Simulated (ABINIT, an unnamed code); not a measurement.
Planning a run of ABINIT 10.8.3.22 (patched build) on LiBr (Fm-3m). The input:

```
acell 3*1.0 Angstrom
rprim 
  0.000000000000 2.750650000000 2.750650000000
  2.750650000000 0.000000000000 2.750650000000
  2.750650000000 2.750650000000 0.000000000000
ntypat 2
znucl 3 35
natom 2
typat 1 2
xred 
  0.000000000000 0.000000000000 0.000000000000
  0.500000000000 0.500000000000 0.500000000000
pp_dirpath "pseudos"
pseudos "Li.upf, Br.upf"
ecut 33
ngkpt 4 4 4
nshiftk 1
shiftk 0 0 0
kptopt 1
chksymbreak 0
istwfk *1
occopt 1
irdwfk 1
optdriver 3
nband 55
ecuteps 5.2
inclvkb 2
awtr 1
symchi 1
indata_prefix "in"
outdata_prefix "out"
tmpdata_prefix "tmp"
```

```sh
abinit run.abi > log
```

How long will it take on 1 MPI rank of Arm Neoverse V1, shared host, and how much memory?

It took 23 s; on shared hardware allow 11 s to 45 s. Peak host memory was 0.22 GiB.

[Paths, hosts, dates, memory and timing lines, banners, echoed tables and standing remarks are left out of the program output.]

[Logs are printed without paths, hosts, clocks, repeated set-up lines and the standing remarks that a program may print on its own settings, such as how far it seeks lower states.]

[Runs of the session that timed out or met a known fault of the program may be left out.]

[Hosts, paths, dates, database ids (printed as entryN), source tags and the programs' standing remarks are cut or masked in the printed files.]

[G0W0 gaps are taken among the corrected bands and points alone; a level outside them can change the order at an edge.]

[Where the unnamed code stands beside ABINIT at settings called matched, ABINIT's density can come from a denser mesh and the files from another edition; pairs whose starting gaps differed by over 0.03 eV were left out, so agreement reads better than it is.]
